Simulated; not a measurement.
# Magnetic state of ZrNiF6 from several starts, part 2 of 2

Aim: find out whether ZrNiF6 carries moments, and which collinear order costs least.

Plane-wave spin-polarised DFT; first run at PBEsol with U = 6 eV on Ni d; each input names its own settings.

So far. Step 3 (Order 2, typed as antiferro q=(0,1/2,1/2) +−): The run ends antiferromagnetic, with moments up to 1.76 μB. Step 4 (Run 3 (antiferro q=(0,0,1/2) +−)): The run ends antiferromagnetic, with moments up to 1.76 μB, 0.295 meV an atom below the first run in free energy.

In doubt: couplings from runs with rigid moments are approximate, which bears on exchange couplings and what follows from them.

### Step 5. Order 4, typed as antiferro q=(0,1/2,1/2) +−

Level of this step: PBEsol with U = 6 eV on Ni d; plane-wave spin-polarised DFT, collinear, default PAW files, self-consistent single point.

The same order again, its shells started from the orbital state of the lowest run.

input.yaml

```yaml
crystal:
  lattice:
    - [0.0, 3.9955591, 3.9955591]
    - [7.9911182, 0.0, 7.9911182]
    - [7.9911182, 3.9955591, 3.9955591]
  atoms:
    - { symbol: Zr, position: [0.0, 0.0, 0.0] }
    - { symbol: Zr, position: [0.0, 0.5, 0.0] }
    - { symbol: Ni, position: [0.5, 0.0, 0.5], spin: 2.0 }
    - { symbol: Ni, position: [0.5, 0.5, 0.5], spin: -2.0 }
    - { symbol: F, position: [0.74822976, 0.0, 0.25177024] }
    - { symbol: F, position: [0.74822976, 0.5, 0.25177024] }
    - { symbol: F, position: [0.25177024, 0.0, 0.74822976] }
    - { symbol: F, position: [0.25177024, 0.5, 0.74822976] }
    - { symbol: F, position: [0.25177024, 0.24822976, 0.25177024] }
    - { symbol: F, position: [0.25177024, 0.74822976, 0.25177024] }
    - { symbol: F, position: [0.74822976, 0.75177024, 0.74822976] }
    - { symbol: F, position: [0.74822976, 0.25177024, 0.74822976] }
    - { symbol: F, position: [0.25177024, 0.75177024, 0.74822976] }
    - { symbol: F, position: [0.25177024, 0.25177024, 0.74822976] }
    - { symbol: F, position: [0.74822976, 0.24822976, 0.25177024] }
    - { symbol: F, position: [0.74822976, 0.74822976, 0.25177024] }
magnetization:
  spin_polarized: true
kpoints:
  mp_grid: { grid: [6, 3, 6] }
hamiltonian:
  xc: pbesol
  hubbard:
    occupation_matrices:
      a1_more:
        matrix:
          - [0.9965, 0.0, 0.0, 0.0, 0.0]
          - [0.0, 0.998, 0.0, 0.0, 0.0]
          - [0.0, 0.0, 0.998, 0.0, 0.0]
          - [0.0, 0.0, 0.0, 0.9965, 0.0]
          - [0.0, 0.0, 0.0, 0.0, 0.998]
      a1_less:
        matrix:
          - [0.1044, 0.0, 0.0, 0.0, 0.0]
          - [0.0, 0.9978, 0.0, 0.0, 0.0]
          - [0.0, 0.0, 0.9978, 0.0, 0.0]
          - [0.0, 0.0, 0.0, 0.1044, 0.0]
          - [0.0, 0.0, 0.0, 0.0, 0.9978]
    sites:
      - { site: 2, l: d, u_eff: 6.0, starting_ns: [{ spin: up, occupation_matrix: a1_more }, { spin: down, occupation_matrix: a1_less }] }
      - { site: 3, l: d, u_eff: 6.0, starting_ns: [{ spin: up, occupation_matrix: a1_less }, { spin: down, occupation_matrix: a1_more }] }
    projectors: ortho-atomic
scf:
  occupations: { method: fermi_dirac, width: 0.05 }
  lower_state_search: "off"
checkpoint:
  write: ground.run
  compress: false
  write_wavefunctions: false
  write_every: 100000
```

Run with:

```sh
$ dft run input.yaml --threads 4 --pin off --max-ram 8192MiB --backend cpu --events-out ev --progress --plain --runs-dir out
```

Numbers of over 12 decimals in the logs are rounded to 6 here.

The program printed:

```text
[...]
Crystal: 16 atoms, lattice volume = 255.148 Å³
Basis set: ecut = 420 eV, 4943 PW (Γ), FFT grids on a1, a2−a3, −a1+a3
Bands: 90, of which v1, the nominal top of the filled ones, is band 72 counted from 1 (71 counted from 0)
Symmetry: 16 space group operations
[...]
k-points: 20 of 108
[...]
Starting moments: Σ|m| = 4 μB on 2 of 16 sites
[...]
Free energy (F): -29484.478799 eV
[...]
Internal energy: -29484.478799 eV  (E = F + TS)
E sigma→0 (E₀):  -29484.478799 eV
Fermi energy:    3.499268 eV
[...]
--- Specified on-site occupations, and those of the state reported ---
  electrons in the specified blocks: 16.3784 specified, 16.3813 found
[...]
Occupation matrices written to <dir>
[key lines of the parts left out:]
SCF converged after 13 iterations
Magnetization: 0.0000 μB (72.0000 up, 72.0000 down)
```

Wall time 7.3 s (4 threads of Intel Xeon Platinum 8488C (Sapphire Rapids), shared host); peak memory 1.3 GiB; 28 s of CPU time.

The run ends antiferromagnetic, with moments up to 1.76 μB.

It ends on the same state as the earlier run of this order.

### Step 6. Run 5 (ferro +)

An open shell under U can end in several orbital states, so this order is run again from the occupation matrices of the lowest run so far.

input.yaml

```yaml
crystal:
  lattice:
    - [0.0, 3.9955591, 3.9955591]
    - [3.9955591, 0.0, 3.9955591]
    - [3.9955591, 3.9955591, 0.0]
  atoms:
    - { symbol: Zr, position: [0.0, 0.0, 0.0] }
    - { symbol: Ni, position: [0.5, 0.5, 0.5], spin: 2.0 }
    - { symbol: F, position: [0.74822976, 0.25177024, 0.25177024] }
    - { symbol: F, position: [0.25177024, 0.74822976, 0.74822976] }
    - { symbol: F, position: [0.25177024, 0.74822976, 0.25177024] }
    - { symbol: F, position: [0.74822976, 0.25177024, 0.74822976] }
    - { symbol: F, position: [0.25177024, 0.25177024, 0.74822976] }
    - { symbol: F, position: [0.74822976, 0.74822976, 0.25177024] }
magnetization:
  spin_polarized: true
kpoints:
  mp_grid: { grid: [6, 6, 6] }
hamiltonian:
  xc: pbesol
  hubbard:
    occupation_matrices:
      a1_more:
        matrix:
          - [0.9965, 0.0, 0.0, 0.0, 0.0]
          - [0.0, 0.998, 0.0, 0.0, 0.0]
          - [0.0, 0.0, 0.998, 0.0, 0.0]
          - [0.0, 0.0, 0.0, 0.9965, 0.0]
          - [0.0, 0.0, 0.0, 0.0, 0.998]
      a1_less:
        matrix:
          - [0.1044, 0.0, 0.0, 0.0, 0.0]
          - [0.0, 0.9978, 0.0, 0.0, 0.0]
          - [0.0, 0.0, 0.9978, 0.0, 0.0]
          - [0.0, 0.0, 0.0, 0.1044, 0.0]
          - [0.0, 0.0, 0.0, 0.0, 0.9978]
    sites:
      - { site: 1, l: d, u_eff: 6.0, starting_ns: [{ spin: up, occupation_matrix: a1_more }, { spin: down, occupation_matrix: a1_less }] }
    projectors: ortho-atomic
scf:
  occupations: { method: fermi_dirac, width: 0.05 }
  lower_state_search: "off"
checkpoint:
  write: ground.run
  compress: false
  write_wavefunctions: false
  write_every: 100000
```

The program printed:

```text
[...]
Crystal: 8 atoms, lattice volume = 127.574 Å³
Basis set: ecut = 420 eV, 2445 PW (Γ)
Bands: 45, of which v1, the nominal top of the filled ones, is band 36 counted from 1 (35 counted from 0)
Symmetry: 48 space group operations
[...]
k-points: 16 of 216
[...]
Starting moments: Σ|m| = 2 μB on 1 of 8 sites
[...]
Free energy (F): -14742.239142 eV
[...]
Internal energy: -14742.239142 eV  (E = F + TS)
E sigma→0 (E₀):  -14742.239142 eV
Fermi energy:    3.489613 eV
[...]
--- Specified on-site occupations, and those of the state reported ---
  electrons in the specified blocks: 8.1892 specified, 8.1906 found
[...]
Occupation matrices written to <dir>
[key lines of the parts left out:]
SCF converged after 13 iterations
Magnetization: 2.0000 μB (37.0000 up, 35.0000 down)
```

The job ended after 2.9 s (4 threads; peak memory 0.64 GiB; 10 s of CPU time).

The run ends ferromagnetic, with moments up to 1.76 μB.

It ends on the same state as the earlier run of this order.

### Step 7. Energies of the orders

Lowest of the starts tried; no proof of the ground state. Ranking, by row:

```csv
typed order,final state,order kept,energy over the lowest (meV an atom),energy (meV a magnetic atom),largest moment (μB),net moment (μB a cell),atoms
"antiferro q=(0,0,1/2) +-",antiferromagnetic,yes,0,0,1.758,0,16
"antiferro q=(0,1/2,1/2) +-",antiferromagnetic,yes,0.263,2.104,1.759,0,16
ferro +,ferromagnetic,yes,0.295,2.362,1.759,2,8
```

### Step 8. Do the couplings give these energies?

Couplings from a run on the lowest state (rigid moments), the nearest shells, then any above a tenth of the largest J:

```csv
pair,distance (Å),mean J (meV),range within the shell (meV)
Ni–Ni,5.65,-0.0175,0
Ni–Ni,7.99,-0.211,0
```

With E = −Σ J e·e over ordered pairs, summed pair by pair out to 9.79 Å, the orders cost (meV a magnetic atom):

```csv
typed order,self-consistent,from the couplings
"antiferro q=(0,0,1/2) +-",0.0,0.0
"antiferro q=(0,1/2,1/2) +-",2.1,2.5
ferro +,2.4,2.7
```

### Step 9. Outcome

```
lowest state found                : antiferromagnetic (typed antiferro q=(0,0,1/2) +−)
largest site moment in that state : 1.76 μB
net moment a cell in that state   : 0 μB
next state                        : antiferromagnetic, 2.10 meV a magnetic atom higher
```

**Reading.** Of the runs that finished, the antiferromagnetic state from the start «antiferro q=(0,0,1/2) +−» lies lowest, with moments up to 1.76 μB, 2.1 meV a magnetic atom below the next, another antiferromagnetic state. The moments on Ni change by no more than 1 % between the orders, so they keep their size. The couplings rank the orders as the self-consistent runs do; the largest miss is 0.383 meV, on an order at 2.36 meV.

**Limits.** Only 3 distinct collinear end states were compared; further patterns, canted and longer-period orders are not in the ranking. The cell is a computed entry of a database, at its computed volume; whether it is the phase that this substance takes at low temperature was not checked, so the results belong to this structure alone. The program's own search for lower states was off in the run that this rests on.

[Logs and program files are shortened in this print: banners, set-up blocks, solver, clock and traceback lines can be left out without a mark of their own.]

[Logs are printed without paths, hosts, clocks, repeated set-up lines and the standing remarks that a program may print on its own settings, such as how far it seeks lower states.]

[Hosts, paths, dates, database ids (printed as entryN), source tags and the programs' standing remarks are cut or masked in the printed files.]

[Where a cell is said to come from a database of computed structures, the database is the Materials Project.]
